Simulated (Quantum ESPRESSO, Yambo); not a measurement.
Planning a run of Yambo 5.3.0 on InP (F-43m). The input:

```
optics
bss
bse
em1s
dipoles
rim_cut
RandQpts= 1000000
RandGvec= 1 RL
Chimod= "HARTREE"
BSKmod= "SEX"
BSEmod= "resonant"
BSSmod= "h"
BSENGexx= 20 Ry
BSENGBlk= 4 Ry
% BSEQptR
 1 | 1 |
%
% BSEBands
 11 | 20 |
%
% BEnRange
 0 | 6 | eV
%
% BDmRange
 0.1 | 0.1 | eV
%
BEnSteps= 121
% BLongDir
 1 | 0 | 0 |
%
% BndsRnXs
 5 | 24 |
%
NGsBlkXs= 4 Ry
% LongDrXs
 1 | 1 | 1 |
%
% KfnQP_E
 0.688 | 1.0 | 1.0 |
%
BSHayTrs= -0.02
FFTGvecs= 36 Ry
```

```sh
OMP_NUM_THREADS=1 mpirun -n 8 yambo -F bse14.in -J bse14,bse12_W -C bse14 > bse14.log
```

The stored states that it reads are on a 10×10×10 mesh. Symmetry: F-43m, No. 216, cubic system. Conventional cell: a = 5.869 Å, b = 5.869 Å, c = 5.869 Å, α = 90.00°, β = 90.00°, γ = 90.00°. In has 4 P at 2.54 Å nearest. Nearest to P lie 4 In at 2.54 Å. Farther neighbours are not listed.

Q: How long will it take on 8 MPI ranks of Arm Neoverse V2, shared host, and how much memory?

It took 5.2 min; on shared hardware allow 2.6 min to 10 min. Peak host memory was 7.0 GiB.

The kernel grows as the square of the matrix size, and full diagonalisation as its cube.

[Paths, hosts, dates, memory and timing lines, banners, echoed tables and standing remarks are left out of the program output.]

[Logs are printed without paths, hosts, clocks, repeated set-up lines and the standing remarks that a program may print on its own settings, such as how far it seeks lower states.]

[Runs of the session that timed out or met a known fault of the program may be left out.]

[Hosts, paths, dates, database ids (printed as entryN), source tags and the programs' standing remarks are cut or masked in the printed files.]

[This study's Quantum ESPRESSO runs used version 7.5.]
